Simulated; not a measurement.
# Bands by layer and vacuum level of monolayer T-HfS2, part 3 of 4

Wanted: the bands by layer, the work function or ionisation potential, and valence spectra of monolayer T-HfS2. Spin–orbit coupling is left out of the bands unless a step names it.

DFT, PBEsol, plane-wave PAW, default files, scalar-relativistic.

So far, gap on the k-mesh (eV): step 2 (relaxing the atoms) 1.25; step 3 (layer-resolved bands, DOS and potential) 1.26; step 4 (field of 0.05 V/Å) 1.26.

## 5. Field of 0.1 V/Å

A field of 0.1 V/Å is put across the sheet, as a gate would, with the atoms held; the dipole correction keeps the images out.

Contents of input.yaml:

```yaml
crystal:
  lattice:
    - [3.6396641799, 0.0, 0.0]
    - [-1.81983209, 3.1520416411, 0.0]
    - [0.0, 0.0, 17.8588062143]
  atoms:
    - { symbol: S, position: [0.3333333333, 0.6666666667, 0.579640392] }
    - { symbol: Hf, position: [0.0, 0.0, 0.5] }
    - { symbol: S, position: [0.6666666667, 0.3333333333, 0.420359608] }
kpoints:
  mp_grid: { grid: [12, 12, 1] }
  band_path:
    path:
      - [0.3333333333333, 0.3333333333333, 0.0]
      - [0.0, 0.0, 0.0]
      - [0.5, 0.0, 0.0]
      - [0.3333333333333, 0.3333333333333, 0.0]
    npoints: 16
scf:
  occupations: { method: fermi_dirac, width: 0.02 }
  n_extra_bands: 8
hamiltonian:
  xc: pbesol
  pseudopotentials: { kind: paw }
output:
  forces: true
  write_potential: true
  volumetric_format: []
  fatbands: true
efield:
  axis: 3
  dipole_correction: true
  amplitude: 0.1
```

Run with:

```bash
> dft run input.yaml --threads 4 --pin off --max-ram 11264MiB --backend cpu --events-out ev --progress --plain --runs-dir out
```

Numbers of over 12 decimals in the logs are rounded to 6 here.

Log:

```text
[...]
Crystal: 3 atoms, lattice volume = 204.883 Å³
Basis set: ecut = 420 eV, 3923 PW (Γ), exchange–correlation on 50×50×240 points (8 copies of the dense FFT grid, shifted against one another)
Bands: 27, of which v1, the nominal top of the filled ones, is band 19 counted from 1 (18 counted from 0)
Symmetry: 6 space group operations
k-points: 19 of 144 (time reversal used)
[...]
SCF iter   1: F=—  HF=-17373.387626 eV  |F-HF|=—  |Δ(HF+E_count)|=         —  Δρ=2.93e-2  dr2=2.71e0  ethr=3.10e-3  p=0.031 e·Å  D=2.74e-2 V/Å  ΔV_dip=-0.49 eV  dr2_dipole=4.32e-5  V_vac-E_F(+/−)=7.31/6.25 eV  ⟨swp⟩=7.7  Hψ=2713  notcnv=0
[...]
SCF iter  10: F=-17372.531616 eV  HF=-17372.531616 eV  |F-HF|=3.13e-10  |Δ(HF+E_count)|=   7.69e-8  Δρ=1.28e-6  dr2=4.25e-9  ethr=2.63e-10  p=0.029 e·Å  D=2.60e-2 V/Å  ΔV_dip=-0.47 eV  dr2_dipole=5.08e-10  V_vac-E_F(+/−)=6.28/5.19 eV  ⟨swp⟩=11.2  Hψ=3933  notcnv=0
SCF 1 converged in 10 iterations: F = -17372.531616 eV  dr2 = 4.25e-9
[...]
SCF converged after 10 iterations
Free energy (F): -17372.531616 eV
[...]
Internal energy: -17372.531616 eV  (E = F + TS)
E sigma→0 (E₀):  -17372.531616 eV
Fermi energy:    -0.788259 eV
Dipole field:    D = 0.026071 V/Å  (p = 0.029519 e·Å, saw-weighted, corrected)
Work function:   not extracted (applied field tilts the vacuum); planar V_es + V_field profile in the machine report
[...]
--- Forces (eV/Å), atoms counted from 1 ---
  atom   1  S     -0.00000000     0.00000000     0.02354540
  atom   2  Hf    -0.00000000    -0.00000000     0.04096498
  atom   3  S      0.00000000    -0.00000000    -0.06453232
  max |Σ_I F_I| component: 2.19e-5 eV/Å
--- Band table (eV; the first three rows and the last of 19) ---
  k-point 0: bands = [... 15 lower, -4.1439, -2.2458, -1.4129, -1.4129, 0.5739, 0.5739, 1.4061, 3.9178, ... 4 higher]
  k-point 1: bands = [... 15 lower, -4.0984, -2.0807, -1.9336, -1.6234, 0.6126, 0.8373, 1.5734, 3.8713, ... 4 higher]
  k-point 2: bands = [... 15 lower, -3.9849, -2.9457, -2.0185, -1.8400, 0.4728, 1.3710, 1.9421, 3.4948, ... 4 higher]
  k-point 18: bands = [... 15 lower, -4.8958, -3.2605, -3.2343, -3.1794, 1.2619, 2.2188, 2.2221, 4.5160, ... 4 higher]
```

Elapsed: 14 s, on 4 threads of Arm Neoverse V1, shared host; peak memory 0.48 GiB; 42 s of CPU time.

Numbers from this step:

```yaml
free_energy: -17372.5316 eV
fermi_energy: -0.7883 eV
dipole_of_the_cell_along_the_normal: 0.029 e*A
```

The electronic bands at the labelled points (eV, zero at the valence-band maximum; v1 is the highest filled band, c1 the lowest empty one):

| point | v4 | v3 | v2 | v1 | c1 | c2 | c3 |
| --- | --- | --- | --- | --- | --- | --- | --- |
| K | -3.48 | -1.85 | -1.82 | -1.77 | 2.67 | 3.63 | 3.63 |
| halfway | -2.75 | -2.18 | -1.58 | -0.51 | 2.37 | 2.66 | 4.10 |
| Γ | -2.73 | -0.83 | 0.00 | 0.00 | 1.99 | 1.99 | 2.82 |
| halfway | -2.46 | -2.41 | -0.93 | -0.47 | 1.64 | 3.30 | 3.70 |
| M | -2.46 | -2.28 | -1.25 | -1.09 | 1.26 | 4.05 | 4.06 |
| halfway | -2.45 | -2.23 | -1.88 | -1.34 | 2.08 | 3.78 | 3.90 |
| K | -3.48 | -1.85 | -1.82 | -1.77 | 2.67 | 3.63 | 3.63 |

The electronic bands as a text plot (rows in eV, shown from -4.8 to 2.8 only):

```
    2.7 |++++++++  ++++         +    +++                      +++
    2.3 |        ++++++++++++       +                      +++
    2.0 |                  +++++++++++++                  +
    1.7 |                               +++++           ++
    1.4 |                                    +++++++++++
    1.1 |
    0.7 |
    0.4 |
    0.1 |                     *****
   -0.2 |                  ***** ****
   -0.5 |          ***********      *********
   -0.8 |       ***      * *********    **** **
   -1.2 |     **       ** *          *      ***************
   -1.5 |  ***      ***  *            **                *  ****
   -1.8 |****    ***   **               *                ********
   -2.1 |  ************                  *        ***  *   ****
   -2.4 |                *            **********************
   -2.8 |     *********** ************                      **
   -3.1 |  ***            ***       ****       ***********    *
   -3.4 |*****************              *******           *******
   -3.7 |*       ***   ****           *******                   *
   -4.0 | *******          ***********       **               **
   -4.3 |                                      **          ***
   -4.7 |                                        **********
         K                      Γ                    M          K
```

Side by side:

| quantity | this run | base run | difference |
| --- | --- | --- | --- |
| gap on the k-mesh (eV) | 1.2620 | 1.2620 | 1.5e-5 |

On this path the gap is indirect, 1.26 eV, with the valence top at Γ and the conduction bottom at M. The least direct gap is 1.99 eV.

## 6. Field of 0.2 V/Å

A field of 0.2 V/Å is put across the sheet, as a gate would, with the atoms held; the dipole correction keeps the images out.

Edit input.yaml of step 5 so:

```diff
@@ -32,2 +32,2 @@
   dipole_correction: true
-  amplitude: 0.1
+  amplitude: 0.2
```

Log:

```text
[...]
Crystal: 3 atoms, lattice volume = 204.883 Å³
Basis set: ecut = 420 eV, 3923 PW (Γ), exchange–correlation on 50×50×240 points (8 copies of the dense FFT grid, shifted against one another)
Bands: 27, of which v1, the nominal top of the filled ones, is band 19 counted from 1 (18 counted from 0)
Symmetry: 6 space group operations
k-points: 19 of 144 (time reversal used)
[...]
SCF iter   1: F=—  HF=-17373.391999 eV  |F-HF|=—  |Δ(HF+E_count)|=         —  Δρ=2.93e-2  dr2=2.71e0  ethr=3.10e-3  p=0.062 e·Å  D=5.49e-2 V/Å  ΔV_dip=-0.98 eV  dr2_dipole=1.76e-4  V_vac-E_F(+/−)=7.81/5.69 eV  ⟨swp⟩=7.6  Hψ=2727  notcnv=0
[...]
SCF iter  10: F=-17372.536040 eV  HF=-17372.536040 eV  |F-HF|=5.35e-10  |Δ(HF+E_count)|=   4.82e-8  Δρ=2.20e-6  dr2=7.08e-9  ethr=2.63e-10  p=0.059 e·Å  D=5.21e-2 V/Å  ΔV_dip=-0.93 eV  dr2_dipole=8.29e-11  V_vac-E_F(+/−)=6.79/4.63 eV  ⟨swp⟩=19.6  Hψ=4555  notcnv=0
SCF 1 converged in 10 iterations: F = -17372.536040 eV  dr2 = 7.08e-9
[...]
SCF converged after 10 iterations
Free energy (F): -17372.536040 eV
[...]
Internal energy: -17372.536040 eV  (E = F + TS)
E sigma→0 (E₀):  -17372.536040 eV
Fermi energy:    -0.789238 eV
Dipole field:    D = 0.052106 V/Å  (p = 0.058998 e·Å, saw-weighted, corrected)
Work function:   not extracted (applied field tilts the vacuum); planar V_es + V_field profile in the machine report
[...]
--- Forces (eV/Å), atoms counted from 1 ---
  atom   1  S     -0.00000000     0.00000000     0.00391515
  atom   2  Hf    -0.00000000    -0.00000000     0.08186762
  atom   3  S      0.00000000    -0.00000000    -0.08579050
  max |Σ_I F_I| component: 7.73e-6 eV/Å
--- Band table (eV; the first three rows and the last of 19) ---
  k-point 0: bands = [... 15 lower, -4.1450, -2.2469, -1.4139, -1.4139, 0.5729, 0.5729, 1.4047, 3.8225, ... 4 higher]
  k-point 1: bands = [... 15 lower, -4.0995, -2.0819, -1.9346, -1.6244, 0.6116, 0.8362, 1.5719, 3.8484, ... 4 higher]
  k-point 2: bands = [... 15 lower, -3.9861, -2.9467, -2.0194, -1.8411, 0.4717, 1.3700, 1.9402, 3.4882, ... 4 higher]
  k-point 18: bands = [... 15 lower, -4.8884, -3.2746, -3.2222, -3.1803, 1.2609, 2.2161, 2.2226, 4.5025, ... 4 higher]
```

The job ended after 14 s (4 threads; peak memory 0.48 GiB; 42 s of CPU time).

Numbers from this step:

| Item | Value |
| --- | --- |
| free energy | -17372.5360 eV |
| Fermi energy | -0.7892 eV |
| dipole of the cell along the normal | 0.059 e*A |

The electronic bands at the labelled points (eV, zero at the valence-band maximum; v1 is the highest filled band, c1 the lowest empty one):

| point | v4 | v3 | v2 | v1 | c1 | c2 | c3 |
| --- | --- | --- | --- | --- | --- | --- | --- |
| K | -3.48 | -1.86 | -1.81 | -1.77 | 2.67 | 3.63 | 3.64 |
| halfway | -2.75 | -2.18 | -1.58 | -0.51 | 2.37 | 2.66 | 4.10 |
| Γ | -2.73 | -0.83 | 0.00 | 0.00 | 1.99 | 1.99 | 2.82 |
| halfway | -2.46 | -2.41 | -0.93 | -0.47 | 1.64 | 3.30 | 3.70 |
| M | -2.46 | -2.28 | -1.25 | -1.09 | 1.26 | 4.05 | 4.06 |
| halfway | -2.45 | -2.23 | -1.88 | -1.34 | 2.08 | 3.78 | 3.90 |
| K | -3.48 | -1.86 | -1.81 | -1.77 | 2.67 | 3.63 | 3.64 |

The electronic bands as a text plot (rows in eV, shown from -4.8 to 2.8 only):

```
    2.7 |++++++++  ++++         +    +++                      +++
    2.3 |        ++++++++++++       +                      +++
    2.0 |                  +++++++++++++                  +
    1.7 |                               +++++           ++
    1.4 |                                    +++++++++++
    1.1 |
    0.7 |
    0.4 |
    0.1 |                     *****
   -0.2 |                  ***** ****
   -0.5 |          ***********      *********
   -0.8 |       ***      * *********    **** **
   -1.2 |     **       ** *          *      ***************
   -1.5 |  ***      ***  *            **                *  ****
   -1.8 |****    ***   **               *                ********
   -2.1 |  ******  ****                  *        ***  ** *****
   -2.4 |        **      *            **********************
   -2.8 |     *********** ************                      **
   -3.1 |  ***            ***       ****       ***********    *
   -3.4 |*****************              *******           *******
   -3.7 |*       ***   ****           *******                   *
   -4.0 | *******          ***********       **               **
   -4.3 |                                      **          ***
   -4.7 |                                        **********
         K                      Γ                    M          K
```

Side by side:

| quantity | this run | base run | difference |
| --- | --- | --- | --- |
| gap on the k-mesh (eV) | 1.2621 | 1.2620 | 9.3e-5 |

On this path the gap is indirect, 1.26 eV, with the valence top at Γ and the conduction bottom at M. The least direct gap is 1.99 eV.

## 7. Field of 0.3 V/Å

A field of 0.3 V/Å is put across the sheet, as a gate would, with the atoms held; the dipole correction keeps the images out.

Edit input.yaml of step 6 so:

```diff
@@ -32,2 +32,2 @@
   dipole_correction: true
-  amplitude: 0.2
+  amplitude: 0.3
```

Log:

```text
[...]
Crystal: 3 atoms, lattice volume = 204.883 Å³
Basis set: ecut = 420 eV, 3923 PW (Γ), exchange–correlation on 50×50×240 points (8 copies of the dense FFT grid, shifted against one another)
Bands: 27, of which v1, the nominal top of the filled ones, is band 19 counted from 1 (18 counted from 0)
Symmetry: 6 space group operations
k-points: 19 of 144 (time reversal used)
[...]
SCF iter   1: F=—  HF=-17373.398489 eV  |F-HF|=—  |Δ(HF+E_count)|=         —  Δρ=2.93e-2  dr2=2.71e0  ethr=3.10e-3  p=0.093 e·Å  D=8.23e-2 V/Å  ΔV_dip=-1.47 eV  dr2_dipole=3.99e-4  V_vac-E_F(+/−)=8.31/5.14 eV  ⟨swp⟩=7.5  Hψ=2753  notcnv=0
[...]
SCF iter  10: F=-17372.543414 eV  HF=-17372.543414 eV  |F-HF|=2.84e-10  |Δ(HF+E_count)|=   4.65e-9  Δρ=1.79e-6  dr2=6.16e-9  ethr=2.63e-10  p=0.088 e·Å  D=7.82e-2 V/Å  ΔV_dip=-1.40 eV  dr2_dipole=3.52e-10  V_vac-E_F(+/−)=7.30/4.06 eV  ⟨swp⟩=11.1  Hψ=3972  notcnv=0
SCF 1 converged in 10 iterations: F = -17372.543414 eV  dr2 = 6.16e-9
[...]
SCF converged after 10 iterations
Free energy (F): -17372.543414 eV
[...]
Internal energy: -17372.543414 eV  (E = F + TS)
E sigma→0 (E₀):  -17372.543414 eV
Fermi energy:    -0.790865 eV
Dipole field:    D = 0.078183 V/Å  (p = 0.088523 e·Å, saw-weighted, corrected)
Work function:   not extracted (applied field tilts the vacuum); planar V_es + V_field profile in the machine report
[...]
--- Forces (eV/Å), atoms counted from 1 ---
  atom   1  S     -0.00000000     0.00000000    -0.01517442
  atom   2  Hf    -0.00000000    -0.00000000     0.12279072
  atom   3  S      0.00000000    -0.00000000    -0.10763373
  max |Σ_I F_I| component: 1.74e-5 eV/Å
--- Band table (eV; the first three rows and the last of 19) ---
  k-point 0: bands = [... 15 lower, -4.1468, -2.2488, -1.4156, -1.4156, 0.5713, 0.5713, 1.4023, 3.6602, ... 4 higher]
  k-point 1: bands = [... 15 lower, -4.1014, -2.0839, -1.9362, -1.6261, 0.6099, 0.8346, 1.5692, 3.7588, ... 4 higher]
  k-point 2: bands = [... 15 lower, -3.9880, -2.9482, -2.0211, -1.8429, 0.4700, 1.3683, 1.9371, 3.4752, ... 4 higher]
  k-point 18: bands = [... 15 lower, -4.8818, -3.2894, -3.2109, -3.1817, 1.2592, 2.2127, 2.2224, 4.4879, ... 4 higher]
```

Elapsed: 18 s, on 4 threads; peak memory 0.48 GiB; 43 s of CPU time.

Numbers from this step:

| Property | Result |
| --- | --- |
| free energy | -17372.5434 eV |
| Fermi energy | -0.7909 eV |
| dipole of the cell along the normal | 0.088 e*A |

Electronic bands along the path, in eV, zero at the valence-band maximum; v1 is the highest filled band, c1 the lowest empty one:

| point | v4 | v3 | v2 | v1 | c1 | c2 | c3 |
| --- | --- | --- | --- | --- | --- | --- | --- |
| K | -3.47 | -1.87 | -1.79 | -1.77 | 2.67 | 3.63 | 3.64 |
| halfway | -2.75 | -2.18 | -1.58 | -0.51 | 2.37 | 2.66 | 4.10 |
| Γ | -2.73 | -0.83 | 0.00 | 0.00 | 1.99 | 1.99 | 2.82 |
| halfway | -2.46 | -2.41 | -0.93 | -0.47 | 1.64 | 3.30 | 3.70 |
| M | -2.46 | -2.28 | -1.25 | -1.09 | 1.26 | 4.05 | 4.06 |
| halfway | -2.45 | -2.23 | -1.88 | -1.34 | 2.08 | 3.77 | 3.90 |
| K | -3.47 | -1.87 | -1.79 | -1.77 | 2.67 | 3.63 | 3.64 |

The electronic bands as a text plot (rows in eV, shown from -4.8 to 2.8 only):

```
    2.7 |++++++++  ++++         +    +++                      +++
    2.3 |        ++++++++++++       +                      +++
    2.0 |                  +++++++++++++                  +
    1.7 |                               +++++           ++
    1.4 |                                    +++++++++++
    1.1 |
    0.7 |
    0.4 |
    0.1 |                     *****
   -0.2 |                  ***** ****
   -0.5 |          ***********      *********
   -0.8 |       ***      * *********    **** **
   -1.2 |     **       ** *          *      ***************
   -1.5 |  ***      ***  *            **                *  ****
   -1.8 |****    ***   **               *                ********
   -2.1 |  ******  ****                  *        ***  ** *****
   -2.4 |        **      *            **********************
   -2.8 |     *********** ************                      **
   -3.1 |  ***            ***       ****       ***********    *
   -3.4 |*****************              *******           *******
   -3.7 |*       ***   ****           *******                   *
   -4.0 | *******          ***********       **               **
   -4.3 |                                      **          ***
   -4.7 |                                        **********
         K                      Γ                    M          K
```

Side by side:

| quantity | this run | base run | difference |
| --- | --- | --- | --- |
| gap on the k-mesh (eV) | 1.2622 | 1.2620 | 2.3e-4 |

The path shows an indirect gap of 1.26 eV (valence top at Γ, conduction bottom at M). The least direct gap is 1.99 eV.

(Continued in part 4 of 4.)

[Logs are printed without paths, hosts, clocks, repeated set-up lines and the standing remarks that a program may print on its own settings, such as how far it seeks lower states.]

[Hosts, paths, dates, database ids (printed as entryN), source tags and the programs' standing remarks are cut or masked in the printed files.]

[Maps of the electrostatic potential energy from the program leave out the sawtooth potential of an applied field or a dipole correction, so their vacuum need not be flat; work functions include it.]
